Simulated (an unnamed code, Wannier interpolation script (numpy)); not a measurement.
# MnPd: Hall response at cheaper and tighter settings, part 2 of 3

Aim: repeat the whole chain for MnPd with tighter settings, and see what each step buys.

unnamed code; PBE, plane waves, spinors with spin–orbit coupling; Wannier interpolation.

So far. Step 5 (SCF on spinors, the unnamed code): The run ends ferromagnetic, in the typed pattern. Step 5 (SCF on spinors, the unnamed code): Against the run before, the free energy moves by -299 meV an atom.

## Step 7: Sums over the zone

Level of this step: Wannier interpolation of PBE plane-wave DFT on spinors with spin-orbit coupling, norm-conserving fully relativistic potentials; rigid bands, intrinsic parts; majority spin along the axis (Wannier interpolation script (numpy)).

The script again builds its own model from the overlaps and sums it.

File berry.in:

```
seed = w
model = projections
fermi_energy = 17.46898
temperature = 100
threads = 2
electrons = 17
moments = 0.000 -0.000 3.740  0.000 -0.000 0.417
meshes = 15 15 15  35 35 35  50 50 50
reduce_mesh = true
outer_window = 9.13 57.96
frozen_window = 9.13 20.47
subspace_iterations = 15
spread_steps = 150
start = atomic
l_leaves_out = 2 5  # p shells of the metals
broadening = 0.05
plane = -0.5 -0.5 -0.0  1 0 0  0 1 0
plane_points = 61
node_window = 0.2
node_mesh = 14
tight_binding_limit = true
bands_file = bands.tsv
path = 0 0 0  0 0.5 0  0.5 0.5 0  0 0 0  0.5 0.5 0.5  0 0.5 0
check_window = 1.5
```

Launch:

```sh
$ python berry.py berry.in
```

Numbers of over 12 decimals in the logs are rounded to 6 here.

The program printed:

```text
Wannier interpolation of Berry-phase quantities

 bands 86, functions 36, k-points 125 (5 5 5), neighbours 6
 states in the outer window: 63 to 69; frozen: 20 to 24
 subspace: Omega_I = 25.1412 A^2 after 15 iterations; least singular value of the projections 5.07e-02; spread descent 47 steps; share on the trial orbitals 0.9896
 total spread 40.9879 A^2
   n      centre (A)                     spread (A^2)
   1    0.0000    0.0000    0.0000     1.4588
   2    0.0000    0.0000    0.0000     1.4142
   3    0.0000    0.0000    0.0000     1.7460
   4    0.0000    0.0000    0.0000     1.8281
   5    0.0000    0.0000    0.0000     1.7461
   6    0.0000    0.0000    0.0000     1.8284
[...]
sums are averaged over 16 operations of the point group (8 with time reversal)
 Fermi level of the model for 17 electrons at 100 K: 17.3616 eV (-107 meV from the typed one)

 bands on the path within 1.5 eV of the Fermi level: miss against the run's own, r.m.s. 17.4 meV, largest 75 meV (781 levels)
 model ready after 15 s

 anomalous Hall conductivity at the Fermi level (S/cm)
   mesh            T = 0: yz          zx          xy    |  T: yz          zx          xy       seconds   points summed
   15   15   15          0.0         0.0        27.8  |         0.0         0.0       266.5       4.5      3375
   35   35   35          0.0         0.0      -252.5  |         0.0         0.0      -151.8       6.4      5000
   50   50   50          0.0         0.0       -40.1  |         0.0         0.0       -87.5      19.8     15750
 mesh 15 15 15: spin Hall z:xy x:yz y:zx     136.4    1544.2    1026.0; orbital     761.3     907.5    1130.2; Nernst   0.000   0.000  -5.425
 mesh 35 35 35: spin Hall z:xy x:yz y:zx      30.1     886.4     886.5; orbital     664.2     789.4     822.8; Nernst   0.000   0.000  -0.820
 mesh 50 50 50: spin Hall z:xy x:yz y:zx      57.4     914.4     906.2; orbital     737.5     798.1     859.6; Nernst   0.000   0.000  -2.538
 without the off-diagonal position elements, mesh 35 35 35, at T:         0.0         0.0      -147.4
 largest part removed by the averaging on the shifted mesh 15 15 15 (noise of model and mesh): ahc 197, shc 609, ohc 172

 at the Fermi level, T = 100 K: states below 16.991, density of states 0.880 /eV a cell
 anomalous Nernst conductivity yz zx xy (A/(m K)):     0.000     0.000    -2.538
 plasma energies xx yy zz (eV):    6.197    6.197    6.008
 spin moment of the model (muB):    0.000    0.000    4.470
 orbital moment about the atoms (muB):   0.0000   0.0000   0.0408
 spin Hall conductivity ((hbar/e) S/cm); rows current, columns field
   x         0.0        0.0        0.0
             0.0        0.0      914.4
             0.0     -906.2        0.0
   y         0.0        0.0     -914.4
             0.0        0.0        0.0
           906.2        0.0        0.0
   z         0.0       57.4        0.0
           -57.4        0.0        0.0
             0.0        0.0        0.0
 orbital (atom-centred) Hall conductivity ((hbar/e) S/cm); rows current, columns field
   x         0.0        0.0        0.0
             0.0        0.0      798.1
             0.0     -859.6        0.0
   y         0.0        0.0     -798.1
             0.0        0.0        0.0
           859.6        0.0        0.0
   z         0.0      737.5        0.0
          -737.5        0.0        0.0
             0.0        0.0        0.0
[...]
curvature map on 61 x 61 points: largest |Omega| x y z (A^2)        0.0        0.0       12.4

 touching points of neighbouring bands within 0.2 eV: 35 found (11 s; the search isn't exhaustive)
    k (fractional)              lower band  E-EF (eV)  Chern number
   0.4371  -0.0620   0.0000       18       0.172 line or unresolved
  -0.0620   0.4371   0.0000       18       0.172 line or unresolved
   0.0000  -0.4910   0.4267       16      -0.181       -1
  -0.4910   0.0000   0.4267       16      -0.181       -1
   0.5000   0.0517   0.1856       18      -0.173 line or unresolved
   0.0517   0.5000   0.1856       18      -0.173 line or unresolved
  -0.2096   0.0255  -0.5000       18      -0.193 line or unresolved
   0.0255  -0.2096  -0.5000       18      -0.193 line or unresolved
   0.1464   0.0961   0.5000       18      -0.139 line or unresolved
   0.0961   0.1464   0.5000       18      -0.139 line or unresolved
   0.0909   0.4478   0.0000       18       0.087 line or unresolved
   0.4478   0.0909   0.0000       18       0.087 line or unresolved
  -0.4087  -0.4905   0.0000       18       0.048 line or unresolved
  -0.4905  -0.4087   0.0000       18       0.048 line or unresolved
   0.0517   0.5000  -0.1856       18      -0.173 line or unresolved
   0.5000   0.0517  -0.1856       18      -0.173 line or unresolved
  -0.0517   0.5000   0.1856       18      -0.173 line or unresolved
   0.5000  -0.0517   0.1856       18      -0.173 line or unresolved
   0.0558   0.4351   0.0000       18       0.188 line or unresolved
   0.4351   0.0558   0.0000       18       0.188 line or unresolved
   0.0941   0.4576   0.3661       17       0.099 line or unresolved
   0.4576   0.0941   0.3661       17       0.099 line or unresolved
  -0.0634   0.1776   0.5000       18      -0.162 line or unresolved
   0.1776  -0.0634   0.5000       18      -0.162 line or unresolved
  -0.4998  -0.5000   0.0245       17       0.130 line or unresolved
  -0.1367   0.1060  -0.5000       18      -0.135 line or unresolved
   0.1060  -0.1367  -0.5000       18      -0.135 line or unresolved
   0.2102   0.0246   0.5000       18      -0.193 line or unresolved
   0.0246   0.2102   0.5000       18      -0.193 line or unresolved
   0.4576  -0.0941   0.3661       17       0.099 line or unresolved
  -0.0941   0.4576   0.3661       17       0.099 line or unresolved
   0.5000   0.5000  -0.1350       17       0.103       -1
   0.5000  -0.0517  -0.1856       18      -0.173 line or unresolved
  -0.0517   0.5000  -0.1856       18      -0.173 line or unresolved
   0.5000  -0.5000   0.1350       17       0.103       +1

 done after 68 s
```

Run time: 68 s. Hardware: 2 threads of Arm Neoverse V2, shared host; peak memory 0.57 GiB; 1.8 min of CPU time.

Counting electrons on the dense mesh moves the Fermi energy by -107 meV from the typed one; the mesh and smearing of the self-consistent run and the miss of the model all enter. All sums of the script use the moved value.

The model follows the run's bands within 1.5 eV of the Fermi energy to 17 meV r.m.s. and 75 meV at worst, inside the 50 and 400 meV that were set as limits.

On the meshes from coarse to fine the Hall conductivity along the spin axis at 100 K reads 267, -152 and -88 S/cm. The last step changes it by about 73 %, so the sum is not converged.

On the meshes from coarse to fine the spin Hall component z:xy at 100 K reads 136, 30 and 57 (hbar/e) S/cm. The last step changes it by about 48 %, so the sum is not converged.

## Step 8: The state with spin–orbit coupling, the unnamed code

The chain is run anew with the cutoff, the self-consistent mesh, the Wannier mesh and the top of the frozen window raised together, so their effects aren't told apart.

Starting order: parallel moments, majority spin along (0.00, 0.00, 1.00).

File input.yaml:

```yaml
crystal:
  lattice:
    - [3.11012508, 0.0, 0.0]
    - [0.0, 3.11012508, 0.0]
    - [0.0, 0.0, 3.11012508]
  atoms:
    - { symbol: Mn, position: [0.0, 0.0, 0.0], spin: 3.5, spin_axis: [0.0, 0.0, 1.0] }
    - { symbol: Pd, position: [0.5, 0.5, 0.5] }
kpoints:
  mp_grid: { grid: [9, 9, 9] }
  band_path:
    path:
      - [0.0, 0.0, 0.0]
      - [0.0, 0.5, 0.0]
      - [0.5, 0.5, 0.0]
      - [0.0, 0.0, 0.0]
      - [0.5, 0.5, 0.5]
      - [0.0, 0.5, 0.0]
    npoints: 15
scf:
  occupations: { method: fermi_dirac, width: 0.05 }
  n_extra_bands: 21
  max_iter: 120
hamiltonian:
  xc: pbe
  pseudopotentials: { kind: nc_fr }
magnetization:
  noncollinear: true
  spin_orbit: true
basis:
  ecutwfc: 1310.0
output:
  write_bands: true
  eigenvalues: true
checkpoint:
  write: ck
```

Launch:

```sh
$ dft run input.yaml --threads 2 --pin off --max-ram 5120MiB --backend cpu --events-out ev --progress --plain --runs-dir out
```

The program printed:

```text
[...]
Crystal: 2 atoms, lattice volume = 30.084 Å³
Basis set: ecut = 1310 eV, 3239 PW (Γ)
Bands: 54, of which v1, the nominal top of the filled ones, is band 33 counted from 1 (32 counted from 0)
Symmetry: 8 space group operations + 8 with time reversal
[...]
k-points: 75 of 729 (time reversal used)
Projection manifold: j_resolved (fully-relativistic pseudo-atomic orbitals)
[...]
k-point 0: bands = [... 29 lower, 15.4716, 16.3633, 16.4349, 16.4983, 18.6340, 18.6342, 19.6726, 19.7090, ... 17 higher]
  k-point 1: bands = [... 29 lower, 15.5094, 16.1560, 16.2897, 16.3562, 18.5227, 18.6602, 19.4425, 19.5179, ... 17 higher]
  k-point 2: bands = [... 29 lower, 15.6228, 15.6697, 15.7992, 16.1325, 18.2251, 18.6588, 18.9702, 19.0486, ... 17 higher]
  k-point 74: bands = [... 29 lower, 15.7308, 15.7501, 16.3844, 16.8996, 16.9373, 19.9286, 19.9296, 22.2484, ... 17 higher]
[key lines of the parts left out:]
SCF converged after 12 iterations
Magnetization: |M| = 4.4164 μB,  M = (+0.0000, -0.0000, +4.4164) μB
Free energy (F): -6650.434096 eV
Fermi energy:    17.375625 eV
```

Elapsed: 1.7 min, on 2 threads; peak memory 1 GiB; 3.4 min of CPU time.

This step gave:

| Item | Value |
| --- | --- |
| Fermi energy | 17.38 eV |
| magnetization | 4.416 μB |

The run ends ferromagnetic, in the typed pattern.

Against the run before, the free energy moves by -43 meV an atom.

## Step 9: The Wannier set

The Wannier step is made anew for this run.

Trial orbitals: Mn 4s, Mn 4p, Mn 3d, Pd 5s, Pd 5p and Pd 4d (36 spinor functions). The windows are counted from the Fermi energy of the run before: outer to 40.8 eV above it, frozen to 4.0 eV.

input.yaml, the sections that differ from step 8:

```yaml
kpoints:
  mp_grid: { grid: [9, 9, 9] }
checkpoint:
  read: ck
  post_process_only: true
output:
  wannier:
    kmesh: [6, 6, 6]
    projections:
      - { species: Mn, l: s, shell: 4 }
      - { species: Mn, l: p, shell: 4 }
      - { species: Mn, l: d, shell: 3 }
      - { species: Pd, l: s, shell: 5 }
      - { species: Pd, l: p, shell: 5 }
      - { species: Pd, l: d, shell: 4 }
    seedname: w
    disentanglement:
      window: [9.14, 58.2]
      frozen_window: [9.14, 21.38]
      conv_tol: 1.0e-07
      mix: 1.0
    minimise: true
    conv_tol: 1.0e-05
    max_iter: 1500
    write_tb: true
    ahc: { kmesh: [18, 18, 18], sigma_tolerance_s_per_cm: 10.0 }
# crystal, scf, hamiltonian, magnetization, basis: as in step 8
```

The program printed:

```text
Mn: the file doesn't list 4p, so it is added from the neutral free atom
Pd: the file doesn't list 5s, so it is added from the neutral free atom
Pd: the file doesn't list 5p, so it is added from the neutral free atom
[...]
Crystal: 2 atoms, lattice volume = 30.084 Å³
Basis set: ecut = 1310 eV, 3239 PW (Γ)
Bands: 54, of which v1, the nominal top of the filled ones, is band 33 counted from 1 (32 counted from 0)
[...]
k-point 0: bands = [... 29 lower, 15.4716, 16.3633, 16.4349, 16.4983, 18.6340, 18.6342, 19.6726, 19.7090, ... 17 higher]
  k-point 1: bands = [... 29 lower, 15.5094, 16.1560, 16.2897, 16.3562, 18.5227, 18.6602, 19.4425, 19.5179, ... 17 higher]
  k-point 2: bands = [... 29 lower, 15.6228, 15.6697, 15.7992, 16.1325, 18.2251, 18.6588, 18.9702, 19.0486, ... 17 higher]
  k-point 74: bands = [... 29 lower, 15.7308, 15.7501, 16.3844, 16.8996, 16.9373, 19.9286, 19.9296, 22.2484, ... 17 higher]
[...]
[key lines of the parts left out:]
Magnetization: |M| = 4.4164 μB,  M = (-0.0000, -0.0000, +4.4164) μB
Free energy (F): -6650.434096 eV
Fermi energy:    17.375625 eV
```

Wall time 7.2 min (2 threads); peak memory 3.6 GiB.

This step gave:

```
gauge-invariant spread                         : 25.73 Å²
total spread                                   : 31.59 Å²
line searches of the spread                    : 36
subspace iterations                            : 54
mean miss of frozen states between mesh points : 0.002246 eV
```

The run warns that some states missed the solver's threshold; the test on the path below shows whether that reached the model.

## Step 10: Berry-phase sums

The script again builds its own model from the overlaps and sums it.

File berry.in:

```
seed = w
model = projections
fermi_energy = 17.37562
temperature = 100
threads = 2
electrons = 17
moments = 0.000 -0.000 3.700  0.000 -0.000 0.368
meshes = 18 18 18  36 36 36  48 48 48
reduce_mesh = true
outer_window = 9.14 56.81
frozen_window = 9.14 21.38
subspace_iterations = 15
spread_steps = 150
start = atomic
l_leaves_out = 2 5  # p shells of the metals
broadening = 0.05
plane = -0.0 -0.5 -0.5  0 1 0  0 0 1
plane_points = 61
node_window = 0.2
node_mesh = 14
tight_binding_limit = true
bands_file = bands.tsv
path = 0 0 0  0 0.5 0  0.5 0.5 0  0 0 0  0.5 0.5 0.5  0 0.5 0
check_window = 1.5
```

Launch:

```sh
$ python berry.py berry.in
```

The program printed:

```text
Wannier interpolation of Berry-phase quantities

 bands 86, functions 36, k-points 216 (6 6 6), neighbours 6
 states in the outer window: 60 to 69; frozen: 20 to 24
 subspace: Omega_I = 26.3159 A^2 after 15 iterations; least singular value of the projections 4.88e-02; spread descent 23 steps; share on the trial orbitals 0.9919
 total spread 42.8472 A^2
   n      centre (A)                     spread (A^2)
   1    0.0000    0.0000    0.0000     1.6013
   2    0.0000    0.0000    0.0000     1.6853
   3    0.0000    0.0000    0.0000     1.8426
   4    0.0000    0.0000    0.0000     1.9955
   5    0.0000    0.0000    0.0000     1.8424
   6    0.0000    0.0000    0.0000     1.9923
[...]
sums are averaged over 16 operations of the point group (8 with time reversal)
 Fermi level of the model for 17 electrons at 100 K: 17.3467 eV (-29 meV from the typed one)

 bands on the path within 1.5 eV of the Fermi level: miss against the run's own, r.m.s. 1.5 meV, largest 12 meV (799 levels)
 model ready after 20 s

 anomalous Hall conductivity at the Fermi level (S/cm)
   mesh            T = 0: yz          zx          xy    |  T: yz          zx          xy       seconds   points summed
   18   18   18          0.0         0.0       534.1  |         0.0         0.0        96.4       7.6      5832
   36   36   36          0.0         0.0       194.2  |         0.0         0.0      -122.2      10.7      8640
   48   48   48          0.0         0.0       220.6  |         0.0         0.0        85.7      20.2     16200
 mesh 18 18 18: spin Hall z:xy x:yz y:zx     124.5     969.4    1066.1; orbital     888.8     978.0     997.7; Nernst   0.000   0.000   2.040
 mesh 36 36 36: spin Hall z:xy x:yz y:zx     -15.3     791.6     908.5; orbital     820.6    1005.0    1050.1; Nernst   0.000   0.000   0.240
 mesh 48 48 48: spin Hall z:xy x:yz y:zx      24.3     931.9     848.2; orbital     805.0     880.9     924.4; Nernst   0.000   0.000   0.101
 without the off-diagonal position elements, mesh 36 36 36, at T:         0.0         0.0      -119.1
 largest part removed by the averaging on the shifted mesh 18 18 18 (noise of model and mesh): ahc 56, shc 324, ohc 336

 at the Fermi level, T = 100 K: states below 17.007, density of states 0.845 /eV a cell
 anomalous Nernst conductivity yz zx xy (A/(m K)):     0.000     0.000     0.101
 plasma energies xx yy zz (eV):    6.180    6.180    6.023
 spin moment of the model (muB):    0.000    0.000    4.448
 orbital moment about the atoms (muB):   0.0000   0.0000   0.0406
 spin Hall conductivity ((hbar/e) S/cm); rows current, columns field
   x         0.0        0.0        0.0
             0.0        0.0      931.9
             0.0     -848.2        0.0
   y         0.0        0.0     -931.9
             0.0        0.0        0.0
           848.2        0.0        0.0
   z         0.0       24.3        0.0
           -24.3        0.0        0.0
             0.0        0.0        0.0
 orbital (atom-centred) Hall conductivity ((hbar/e) S/cm); rows current, columns field
   x         0.0        0.0        0.0
             0.0        0.0      880.9
             0.0     -924.4        0.0
   y         0.0        0.0     -880.9
             0.0        0.0        0.0
           924.4        0.0        0.0
   z         0.0      805.0        0.0
          -805.0        0.0        0.0
             0.0        0.0        0.0
[...]
curvature map on 61 x 61 points: largest |Omega| x y z (A^2)        0.0      135.1      128.3

 touching points of neighbouring bands within 0.2 eV: 31 found (12 s; the search isn't exhaustive)
    k (fractional)              lower band  E-EF (eV)  Chern number
  -0.0292  -0.5000   0.1876       18      -0.198 line or unresolved
  -0.5000  -0.0292   0.1876       18      -0.198 line or unresolved
  -0.0464   0.4368   0.0000       18       0.162 line or unresolved
   0.4368  -0.0464   0.0000       18       0.162 line or unresolved
  -0.5000   0.0265  -0.1891       18      -0.200 line or unresolved
   0.0265  -0.5000  -0.1891       18      -0.200 line or unresolved
   0.1699  -0.0567  -0.5000       18      -0.178 line or unresolved
  -0.0567   0.1699  -0.5000       18      -0.178 line or unresolved
  -0.1328   0.0974  -0.5000       18      -0.155 line or unresolved
   0.0974  -0.1328  -0.5000       18      -0.155 line or unresolved
  -0.5000   0.0807   0.4987       17       0.159 line or unresolved
   0.0807  -0.5000   0.4987       17       0.159 line or unresolved
   0.1017   0.4503   0.3687       17       0.137       +1
   0.4503   0.1017   0.3687       17       0.137       +1
  -0.5000  -0.4998   0.0241       17       0.098 line or unresolved
   0.0952   0.1349   0.5000       18      -0.156 line or unresolved
   0.1349   0.0952   0.5000       18      -0.156 line or unresolved
   0.4503  -0.1017   0.3687       17       0.137       +1
  -0.1017   0.4503   0.3687       17       0.137       +1
   0.1017   0.4503  -0.3687       17       0.137       -1
   0.4503   0.1017  -0.3687       17       0.137       -1
  -0.1706  -0.4844   0.0000       18      -0.165 line or unresolved
  -0.4844  -0.1706   0.0000       18      -0.165 line or unresolved
  -0.0283  -0.1911  -0.5000       18      -0.198 line or unresolved
  -0.1911  -0.0283  -0.5000       18      -0.198 line or unresolved
  -0.4503   0.1017   0.3687       17       0.137       +1
   0.1017  -0.4503   0.3687       17       0.137       +1
  -0.5000   0.5000  -0.1278       17       0.073       -1
   0.1039   0.4489  -0.3686       17       0.148 line or unresolved
   0.4489   0.1039  -0.3686       17       0.148 line or unresolved
   0.5000  -0.5000   0.0850       16       0.076       -1

 done after 84 s
```

The job ended after 84 s (2 threads; peak memory 0.76 GiB; 2.2 min of CPU time).

Counting electrons on the dense mesh moves the Fermi energy by -29 meV from the typed one; the mesh and smearing of the self-consistent run and the miss of the model all enter. All sums of the script use the moved value.

The model follows the run's bands within 1.5 eV of the Fermi energy to 1.5 meV r.m.s. and 12 meV at worst, inside the 50 and 400 meV that were set as limits.

On the meshes from coarse to fine the Hall conductivity along the spin axis at 100 K reads 96, -122 and 86 S/cm. The last step changes it by about 243 %, so the sum is not converged.

On the meshes from coarse to fine the spin Hall component z:xy at 100 K reads 124, -15 and 24 (hbar/e) S/cm. The value is small, and the last step changes it by about 40.

(Part 2 of 3 ends here.)

[Logs and program files are shortened in this print: banners, set-up blocks, solver, clock and traceback lines can be left out without a mark of their own.]

[Logs are printed without paths, hosts, clocks, repeated set-up lines and the standing remarks that a program may print on its own settings, such as how far it seeks lower states.]

[Hosts, paths, dates, database ids (printed as entryN), source tags and the programs' standing remarks are cut or masked in the printed files.]

[Where a cell is said to come from a database of computed structures, the database is the Materials Project.]

[Lattice constants of own cells that a recipe calls measured were typed without a cited source.]
